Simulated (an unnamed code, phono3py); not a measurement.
# SrCl2 (Fm-3m): solver, mesh and scattering choices in phono3py, part 3 of 5

The second- and third-order constants of SrCl2 come from an earlier supercell run; what does phono3py make of them?

Experimental results on record:
- thermal conductivity 2.3 W/m/K near room temperature (given in “Predicting the lattice thermal conductivity of solids by solving the Boltzmann transport equation: AFLOW - AAPL an automated, accurate and efficient framework”, 2017, arXiv:1611.05481)

phono3py 4.10.0; DFT r2SCAN, scalar-relativistic, plane waves, PAW; phono3py on the unnamed code's force constants.

So far, κ at 300 K (W/m/K): step 2 (relaxation-time solution) 2.85; step 10 (q-mesh of the transport sums 23×23×23) 2.99; step 11 (q-mesh of the transport sums 29×29×29) 3.04; step 13 (boundary mean free path 0.03 micrometre) 2.00; step 14 (boundary mean free path 100 micrometre) 2.85.

### 15. Direct solution of the linearised equation, third order supercell 2×2×2, supercell 4×4×4

Solving the linearised equation directly keeps the heat that normal processes pass on between modes; it is dearer, so the mesh may be smaller.

phono3py.yaml

```yaml
phono3py:
  version: "4.10.0"
  frequency_unit_conversion_factor: 15.633302
  symmetry_tolerance: 1.00000e-05

physical_unit:
  atomic_mass: "AMU"
  length: "angstrom"

space_group:
  type: "Fm-3m"
  number: 225
  Hall_symbol: "-F 4 2 3"

primitive_matrix:
- [  1.000000000000000,  0.000000000000000,  0.000000000000000 ]
- [  0.000000000000000,  1.000000000000000,  0.000000000000000 ]
- [  0.000000000000000,  0.000000000000000,  1.000000000000000 ]

supercell_matrix:
- [   2,   0,   0 ]
- [   0,   2,   0 ]
- [   0,   0,   2 ]

# [primitive_cell block left out]
unit_cell:
  lattice:
  - [     0.000000000000000,     3.497459018300000,     3.497459018300000 ] # a
  - [     3.497459018300000,     0.000000000000000,     3.497459018300000 ] # b
  - [     3.497459018300000,     3.497459018300000,     0.000000000000000 ] # c
  points:
  - symbol: Sr # 1
    coordinates: [  0.000000000000000,  0.000000000000000,  0.000000000000000 ]
    mass: 87.620000
    reduced_to: 1
  - symbol: Cl # 2
    coordinates: [  0.250000000000000,  0.250000000000000,  0.250000000000000 ]
    mass: 35.450000
    reduced_to: 2
  - symbol: Cl # 3
    coordinates: [  0.750000000000000,  0.750000000000000,  0.750000000000000 ]
    mass: 35.450000
    reduced_to: 3

# [supercell block left out]
phonon_supercell_matrix:
- [   4,   0,   0 ]
- [   0,   4,   0 ]
- [   0,   0,   4 ]

# [phonon_primitive_cell block left out]
# [phonon_supercell block left out]
nac:
  born_effective_charge:
  - # 1 (Sr)
    - [  2.459559572623427,  0.000000000000000,  0.000000000000000 ]
    - [  0.000000000000000,  2.459559572623427,  0.000000000000000 ]
    - [  0.000000000000000,  0.000000000000000,  2.459559572623427 ]
  - # 2 (Cl)
    - [ -1.229779786311714,  0.000000000000000,  0.000000000000000 ]
    - [  0.000000000000000, -1.229779786311714,  0.000000000000000 ]
    - [  0.000000000000000,  0.000000000000000, -1.229779786311714 ]
  - # 3 (Cl)
    - [ -1.229779786311714,  0.000000000000000,  0.000000000000000 ]
    - [  0.000000000000000, -1.229779786311714,  0.000000000000000 ]
    - [  0.000000000000000,  0.000000000000000, -1.229779786311714 ]
  dielectric_constant:
    - [  2.759717791830422,  0.000000000000000,  0.000000000000000 ]
    - [  0.000000000000000,  2.759717791830422,  0.000000000000000 ]
    - [  0.000000000000000,  0.000000000000000,  2.759717791830422 ]
  unit_conversion_factor: 14.399645
```

Started as:

```sh
> phono3py phono3py.yaml --mesh 11 11 11 --lbte --isotope --ts 100 300 600
```

The log of the run:

```text
[banner, memory and clock lines left out]
Rust backend (phonors) using rayon (4 threads).
Running in phono3py.load mode.
Spglib version 2.8.0
----------------------------- General settings -----------------------------
Run mode: conductivity-LBTE
HDF5 data compression filter: gzip
Crystal structure was read from "phono3py.yaml".
Supercell (dim): [2 2 2]
Phonon supercell (dim-fc2): [4 4 4]
Primitive matrix:
  [1. 0. 0.]
  [0. 1. 0.]
  [0. 0. 1.]
Spacegroup: Fm-3m (225)
Use -v option to watch primitive cell, unit cell, and supercell structures.
NAC parameters were read from "phono3py.yaml".
fc3 was read from "fc3.hdf5".
fc2 was read from "fc2.hdf5".
----------------------------- Force constants ------------------------------
Max drift of fc3: -0.00000000 (xzx) -0.00000000 (xzx) -0.00000000 (xxz)
Max drift of fc2: -0.00000000 (zz) -0.00000000 (zz)
--------------------------- Calculation settings ---------------------------
Non-analytical term correction (NAC): True
NAC unit conversion factor:  14.39964
BZ integration: Tetrahedron-method
Temperatures: 100.0  300.0  600.0
Cutoff frequency: 0.01
Mesh sampling: [ 11 11 11 ]
Generating grid system ... [ 11 11 11 ]
fc3-r2q-transformation over three atoms: True
--------------------------- Phonon calculations ----------------------------
  PRB 50, 13035(R) (1994), PRB 55, 10355 (1997)
  G-cutoff distance: 0.94, Number of G-points: 307, Lambda: 0.16
Running harmonic phonon calculations...
------------------- Lattice thermal conductivity (LBTE) -------------------
Running heat capacity calculations...
Running velocity calculations...
Running isotope scattering calculations with tetrahedron method...
======================= Grid point 0 (1/56) =======================
q-point: ( 0.00  0.00  0.00)
Boundary mean free path (millimeter): 1000.000
Mass variance parameters: 6.10e-05 5.83e-04 5.83e-04
Number of triplets: 56
Frequency     group velocity (x, y, z)     |gv|
  -0.000   (   0.000    0.000    0.000)    0.000
  -0.000   (   0.000    0.000    0.000)    0.000
   0.000   (   0.000    0.000    0.000)    0.000
   4.180   (   0.000    0.000    0.000)    0.000
   4.180   (   0.000    0.000    0.000)    0.000
   4.180   (   0.000    0.000    0.000)    0.000
   5.490   (   0.000    0.000    0.000)    0.000
   5.490   (   0.000    0.000    0.000)    0.000
   5.490   (   0.000    0.000    0.000)    0.000
======================= Grid point 1 (2/56) =======================
q-point: ( 0.09  0.00  0.00)
Boundary mean free path (millimeter): 1000.000
Mass variance parameters: 6.10e-05 5.83e-04 5.83e-04
Number of triplets: 146
Frequency     group velocity (x, y, z)     |gv|
   0.577   ( -14.503   14.503   14.503)   25.120
   0.577   ( -14.503   14.503   14.503)   25.120
   0.919   ( -23.230   23.230   23.230)   40.235
   4.193   (  -0.688    0.688    0.688)    1.192
   4.193   (  -0.688    0.688    0.688)    1.192
   5.456   (   1.744   -1.744   -1.744)    3.020
   5.463   (   1.411   -1.411   -1.411)    2.444
[...]
[53 grid points left out]
======================= Grid point 310 (56/56) =======================
q-point: (-0.27  0.45  0.18)
Boundary mean free path (millimeter): 1000.000
Mass variance parameters: 6.10e-05 5.83e-04 5.83e-04
Number of triplets: 366
Frequency     group velocity (x, y, z)     |gv|
[...]
2.544   (   1.560    7.367   -0.000)    7.530
   2.795   ( -16.031   -7.865   -0.000)   17.857
   3.381   (  -3.464   20.845   -0.000)   21.131
   3.640   (   0.313  -19.999    0.000)   20.001
   4.505   (   1.230   28.412   -0.000)   28.439
   4.878   (  -2.260  -25.181    0.000)   25.282
   5.896   (   3.743    2.955    0.000)    4.768
   6.127   (   0.961   -2.419    0.000)    2.603
=================== End of collection of collisions ===================
- Collision matrix shape (1, 3, 56, 9, 3, 56, 9, 3)
- Averaging collision matrix elements by phonon degeneracy [0.028s]
- Making collision matrix symmetric (Rust) [0.003s]
Diagonalize by scipy.linalg.lapack.dsyev sum=2.8e+01 d=7.1e-15 [5.904s]
Pinv by ignoring 597/1512 dims under abs(eig)<1.0e-08 (np.dot) [0.003s]
----------- Thermal conductivity (W/m-k) with tetrahedron method -----------
#  T(K)        xx         yy         zz         yz         xz         xy
  100.0       8.561      8.561      8.561     -0.000      0.000      0.000
  (RTA)       8.323      8.323      8.323     -0.000      0.000      0.000
Diagonalize by scipy.linalg.lapack.dsyev sum=7.9e+01 d=1.4e-14 [4.989s]
Pinv by ignoring 597/1512 dims under abs(eig)<1.0e-08 (np.dot) [0.003s]
#  T(K)        xx         yy         zz         yz         xz         xy
  300.0       2.798      2.798      2.798     -0.000      0.000      0.000
  (RTA)       2.708      2.708      2.708     -0.000      0.000      0.000
Diagonalize by scipy.linalg.lapack.dsyev sum=1.6e+02 d=0.0e+00 [5.702s]
Pinv by ignoring 597/1512 dims under abs(eig)<1.0e-08 (np.dot) [0.003s]
#  T(K)        xx         yy         zz         yz         xz         xy
  600.0       1.405      1.405      1.405     -0.000      0.000      0.000
  (RTA)       1.358      1.358      1.358     -0.000      0.000      0.000
Thermal conductivity related properties were written into
"kappa-m111111.hdf5".
Eigenvalues of collision matrix were written into "coleigs-m111111.hdf5"
Summary of calculation was written in "phono3py.yaml".
```

Run time: 21 s. Hardware: 4 threads of Arm Neoverse V1, shared host; peak memory 0.64 GiB; 27 s of CPU time.

Numbers from this step:

```
κ at 300 K            : 2.798 W/m/K
κ xx, yy, zz at 300 K : 2.798, 2.798, 2.798 W/m/K
```

W/m/K. Kappa, by row:

```csv
T (K),xx,yy,zz,yz,xz,xy,RTA mean
100,8.561,8.561,8.561,0,0,0,8.323
300,2.798,2.798,2.798,0,0,0,2.708
600,1.405,1.405,1.405,0,0,0,1.358
```

On this mesh the direct solution gives 2.80 W/(m K) at 300 K, against 2.71 in the relaxation-time approximation.

### 16. Adding coherences, third order supercell 2×2×2, supercell 4×4×4

Close branches can carry heat by tunnelling between them, which the particle picture leaves out.

phono3py.yaml is that of step 15.

Started as:

```sh
> phono3py phono3py.yaml --mesh 15 15 15 --br --isotope --tt smm19 --ts 50 100 150 200 300 400 500 600 800
```

The log of the run:

```text
[banner, memory and clock lines left out]
Rust backend (phonors) using rayon (4 threads).
Running in phono3py.load mode.
Spglib version 2.8.0
----------------------------- General settings -----------------------------
Run mode: conductivity-RTA
HDF5 data compression filter: gzip
Crystal structure was read from "phono3py.yaml".
Supercell (dim): [2 2 2]
Phonon supercell (dim-fc2): [4 4 4]
Primitive matrix:
  [1. 0. 0.]
  [0. 1. 0.]
  [0. 0. 1.]
Spacegroup: Fm-3m (225)
Use -v option to watch primitive cell, unit cell, and supercell structures.
NAC parameters were read from "phono3py.yaml".
fc3 was read from "fc3.hdf5".
fc2 was read from "fc2.hdf5".
----------------------------- Force constants ------------------------------
Max drift of fc3: -0.00000000 (xzx) -0.00000000 (xzx) -0.00000000 (xxz)
Max drift of fc2: -0.00000000 (zz) -0.00000000 (zz)
--------------------------- Calculation settings ---------------------------
Non-analytical term correction (NAC): True
NAC unit conversion factor:  14.39964
BZ integration: Tetrahedron-method
Temperature:  50.0  100.0  150.0  200.0  300.0 ... 800.0
Cutoff frequency: 0.01
Mesh sampling: [ 15 15 15 ]
Generating grid system ... [ 15 15 15 ]
fc3-r2q-transformation over three atoms: True
Optional transport type: SMM19
--------------------------- Phonon calculations ----------------------------
  PRB 50, 13035(R) (1994), PRB 55, 10355 (1997)
  G-cutoff distance: 0.94, Number of G-points: 307, Lambda: 0.16
Running harmonic phonon calculations...
-------------------- Lattice thermal conductivity (RTA) --------------------
Running heat capacity calculations...
Running velocity calculations...
Running isotope scattering calculations with tetrahedron method...
======================= Grid point 0 (1/120) =======================
q-point: ( 0.00  0.00  0.00)
Boundary mean free path (millimeter): 1000.000
Mass variance parameters: 6.10e-05 5.83e-04 5.83e-04
Number of triplets: 120
Frequency     group velocity (x, y, z)     |gv|
  -0.000   (   0.000    0.000    0.000)    0.000
  -0.000   (   0.000    0.000    0.000)    0.000
   0.000   (   0.000    0.000    0.000)    0.000
   4.180   (   0.000    0.000    0.000)    0.000
   4.180   (   0.000    0.000    0.000)    0.000
   4.180   (   0.000    0.000    0.000)    0.000
   5.490   (   0.000    0.000    0.000)    0.000
   5.490   (   0.000    0.000    0.000)    0.000
   5.490   (   0.000    0.000    0.000)    0.000
======================= Grid point 1 (2/120) =======================
q-point: ( 0.07  0.00  0.00)
Boundary mean free path (millimeter): 1000.000
Mass variance parameters: 6.10e-05 5.83e-04 5.83e-04
Number of triplets: 344
Frequency     group velocity (x, y, z)     |gv|
   0.425   ( -14.715   14.715   14.715)   25.487
   0.425   ( -14.715   14.715   14.715)   25.487
   0.676   ( -23.469   23.469   23.469)   40.649
   4.187   (  -0.486    0.486    0.486)    0.843
   4.187   (  -0.486    0.486    0.486)    0.843
   5.472   (   1.258   -1.258   -1.258)    2.179
   5.475   (   1.023   -1.023   -1.023)    1.772
[...]
[117 grid points left out]
======================= Grid point 802 (120/120) =======================
q-point: (-0.27  0.47  0.20)
Boundary mean free path (millimeter): 1000.000
Mass variance parameters: 6.10e-05 5.83e-04 5.83e-04
Number of triplets: 904
Frequency     group velocity (x, y, z)     |gv|
[...]
2.561   (   0.795    7.390   -0.000)    7.433
   2.734   ( -11.611   -7.639   -0.000)   13.898
   3.407   (  -2.477   21.484   -0.000)   21.627
   3.605   (  -0.050  -20.830    0.000)   20.830
   4.558   (   0.882   28.064   -0.000)   28.078
   4.827   (  -1.657  -25.721    0.000)   25.775
   5.911   (   2.592    2.151    0.000)    3.368
   6.127   (   0.777   -1.843    0.000)    2.000
=================== End of collection of collisions ===================
----------- Thermal conductivity (W/m-k) with tetrahedron method -----------
#          T(K)        xx         yy         zz         yz         xz         xy
K_intra    50.0      22.267     22.267     22.267     -0.000      0.000      0.000
K_intra   100.0       8.770      8.770      8.770     -0.000      0.000      0.000
K_intra   150.0       5.713      5.713      5.713     -0.000      0.000      0.000
K_intra   200.0       4.270      4.270      4.270     -0.000      0.000      0.000
K_intra   300.0       2.848      2.848      2.848     -0.000      0.000      0.000
K_intra   400.0       2.139      2.139      2.139     -0.000      0.000      0.000
K_intra   500.0       1.713      1.713      1.713     -0.000      0.000      0.000
K_intra   600.0       1.428      1.428      1.428     -0.000      0.000      0.000
K_intra   800.0       1.072      1.072      1.072     -0.000      0.000      0.000

K_inter    50.0       0.462      0.462      0.462     -0.000     -0.000      0.000
K_inter   100.0       0.289      0.289      0.289     -0.000      0.000      0.000
K_inter   150.0       0.273      0.273      0.273     -0.000      0.000      0.000
K_inter   200.0       0.263      0.263      0.263     -0.000      0.000      0.000
K_inter   300.0       0.249      0.249      0.249     -0.000      0.000      0.000
K_inter   400.0       0.241      0.241      0.241     -0.000      0.000      0.000
K_inter   500.0       0.235      0.235      0.235     -0.000      0.000      0.000
K_inter   600.0       0.231      0.231      0.231     -0.000      0.000      0.000
K_inter   800.0       0.226      0.226      0.226     -0.000      0.000      0.000

K_TOT      50.0      22.729     22.729     22.729     -0.000      0.000      0.000
K_TOT     100.0       9.059      9.059      9.059     -0.000      0.000      0.000
K_TOT     150.0       5.986      5.986      5.986     -0.000      0.000      0.000
K_TOT     200.0       4.533      4.533      4.533     -0.000      0.000      0.000
K_TOT     300.0       3.097      3.097      3.097     -0.000      0.000      0.000
K_TOT     400.0       2.379      2.379      2.379     -0.000      0.000      0.000
K_TOT     500.0       1.948      1.948      1.948     -0.000      0.000      0.000
K_TOT     600.0       1.660      1.660      1.660     -0.000      0.000      0.000
K_TOT     800.0       1.298      1.298      1.298     -0.000      0.000      0.000

Thermal conductivity related properties were written into
"kappa-m151515.hdf5".
Summary of calculation was written in "phono3py.yaml".
```

The job ended after 12 s (4 threads; peak memory 0.64 GiB).

Numbers from this step:

```
κ at 300 K            : 3.097 W/m/K
κ xx, yy, zz at 300 K : 3.097, 3.097, 3.097 W/m/K
```

W/m/K. Kappa, by row:

```csv
T (K),xx,yy,zz,yz,xz,xy,intra mean,inter mean
50,22.73,22.73,22.73,0,0,0,22.27,0.4618
100,9.059,9.059,9.059,0,0,0,8.77,0.2894
150,5.986,5.986,5.986,0,0,0,5.713,0.2732
200,4.533,4.533,4.533,0,0,0,4.27,0.2627
300,3.097,3.097,3.097,0,0,0,2.848,0.2489
400,2.379,2.379,2.379,0,0,0,2.139,0.2407
500,1.948,1.948,1.948,0,0,0,1.713,0.2353
600,1.66,1.66,1.66,0,0,0,1.428,0.2315
800,1.298,1.298,1.298,0,0,0,1.072,0.2261
```

κ at 300 K goes from 2.85 in the base run to 3.10 W/(m K).

### 17. Gaussian smearing, third order supercell 2×2×2, supercell 4×4×4

A Gaussian replaces the tetrahedron method for energy conservation; its width must match the mesh.

phono3py.yaml is that of step 16.

Started as:

```sh
> phono3py phono3py.yaml --mesh 15 15 15 --br --isotope --sigma 0.2 --ts 100 300 600
```

The log of the run:

```text
[banner, memory and clock lines left out]
Rust backend (phonors) using rayon (4 threads).
Running in phono3py.load mode.
Spglib version 2.8.0
----------------------------- General settings -----------------------------
Run mode: conductivity-RTA
HDF5 data compression filter: gzip
Crystal structure was read from "phono3py.yaml".
Supercell (dim): [2 2 2]
Phonon supercell (dim-fc2): [4 4 4]
Primitive matrix:
  [1. 0. 0.]
  [0. 1. 0.]
  [0. 0. 1.]
Spacegroup: Fm-3m (225)
Use -v option to watch primitive cell, unit cell, and supercell structures.
NAC parameters were read from "phono3py.yaml".
fc3 was read from "fc3.hdf5".
fc2 was read from "fc2.hdf5".
----------------------------- Force constants ------------------------------
Max drift of fc3: -0.00000000 (xzx) -0.00000000 (xzx) -0.00000000 (xxz)
Max drift of fc2: -0.00000000 (zz) -0.00000000 (zz)
--------------------------- Calculation settings ---------------------------
Non-analytical term correction (NAC): True
NAC unit conversion factor:  14.39964
BZ integration: Smearing=0.2
Temperature:  100.0  300.0  600.0
Cutoff frequency: 0.01
Mesh sampling: [ 15 15 15 ]
Generating grid system ... [ 15 15 15 ]
fc3-r2q-transformation over three atoms: True
--------------------------- Phonon calculations ----------------------------
  PRB 50, 13035(R) (1994), PRB 55, 10355 (1997)
  G-cutoff distance: 0.94, Number of G-points: 307, Lambda: 0.16
Running harmonic phonon calculations...
-------------------- Lattice thermal conductivity (RTA) --------------------
Running heat capacity calculations...
Running velocity calculations...
Running isotope scattering calculations sigma=0.2...
======================= Grid point 0 (1/120) =======================
q-point: ( 0.00  0.00  0.00)
Boundary mean free path (millimeter): 1000.000
Mass variance parameters: 6.10e-05 5.83e-04 5.83e-04
Number of triplets: 120
Frequency     group velocity (x, y, z)     |gv|
  -0.000   (   0.000    0.000    0.000)    0.000
  -0.000   (   0.000    0.000    0.000)    0.000
   0.000   (   0.000    0.000    0.000)    0.000
   4.180   (   0.000    0.000    0.000)    0.000
   4.180   (   0.000    0.000    0.000)    0.000
   4.180   (   0.000    0.000    0.000)    0.000
   5.490   (   0.000    0.000    0.000)    0.000
   5.490   (   0.000    0.000    0.000)    0.000
   5.490   (   0.000    0.000    0.000)    0.000
======================= Grid point 1 (2/120) =======================
q-point: ( 0.07  0.00  0.00)
Boundary mean free path (millimeter): 1000.000
Mass variance parameters: 6.10e-05 5.83e-04 5.83e-04
Number of triplets: 344
Frequency     group velocity (x, y, z)     |gv|
   0.425   ( -14.715   14.715   14.715)   25.487
   0.425   ( -14.715   14.715   14.715)   25.487
   0.676   ( -23.469   23.469   23.469)   40.649
   4.187   (  -0.486    0.486    0.486)    0.843
   4.187   (  -0.486    0.486    0.486)    0.843
   5.472   (   1.258   -1.258   -1.258)    2.179
   5.475   (   1.023   -1.023   -1.023)    1.772
[...]
[117 grid points left out]
======================= Grid point 802 (120/120) =======================
q-point: (-0.27  0.47  0.20)
Boundary mean free path (millimeter): 1000.000
Mass variance parameters: 6.10e-05 5.83e-04 5.83e-04
Number of triplets: 904
Frequency     group velocity (x, y, z)     |gv|
[...]
2.561   (   0.795    7.390   -0.000)    7.433
   2.734   ( -11.611   -7.639   -0.000)   13.898
   3.407   (  -2.477   21.484   -0.000)   21.627
   3.605   (  -0.050  -20.830    0.000)   20.830
   4.558   (   0.882   28.064   -0.000)   28.078
   4.827   (  -1.657  -25.721    0.000)   25.775
   5.911   (   2.592    2.151    0.000)    3.368
   6.127   (   0.777   -1.843    0.000)    2.000
=================== End of collection of collisions ===================
----------- Thermal conductivity (W/m-k) for sigma=0.2 -----------
#  T(K)        xx         yy         zz         yz         xz         xy
  100.0       8.518      8.518      8.518     -0.000      0.000      0.000
  300.0       2.769      2.769      2.769     -0.000      0.000      0.000
  600.0       1.388      1.388      1.388     -0.000      0.000      0.000

Thermal conductivity related properties and sigma 0.2
were written into "kappa-m151515-s0.2.hdf5".
Summary of calculation was written in "phono3py.yaml".
```

It took 7.4 s on 4 threads; peak memory 0.64 GiB.

This step gave:

```
κ at 300 K            : 2.769 W/m/K
κ xx, yy, zz at 300 K : 2.769, 2.769, 2.769 W/m/K
```

W/m/K. Kappa, by row:

```csv
T (K),xx,yy,zz,yz,xz,xy
100,8.518,8.518,8.518,0,0,0
300,2.769,2.769,2.769,0,0,0
600,1.388,1.388,1.388,0,0,0
```

With a width of 0.2 THz κ at 300 K is 2.77 W/(m K), -2.8 % from the tetrahedron value.

For the κ at 300 K, step 2 gave 2.85 W/m/K; this run, with delta function Gaussian and sigma 0.2 THz, gives 2.77 W/m/K (-3 %).

(Continued in part 4 of 5.)

[Logs are printed without paths, hosts, clocks, repeated set-up lines and the standing remarks that a program may print on its own settings, such as how far it seeks lower states.]

[Hosts, paths, dates, database ids (printed as entryN), source tags and the programs' standing remarks are cut or masked in the printed files.]

[A step with changed settings may run another functional than the one named; its input shows which.]
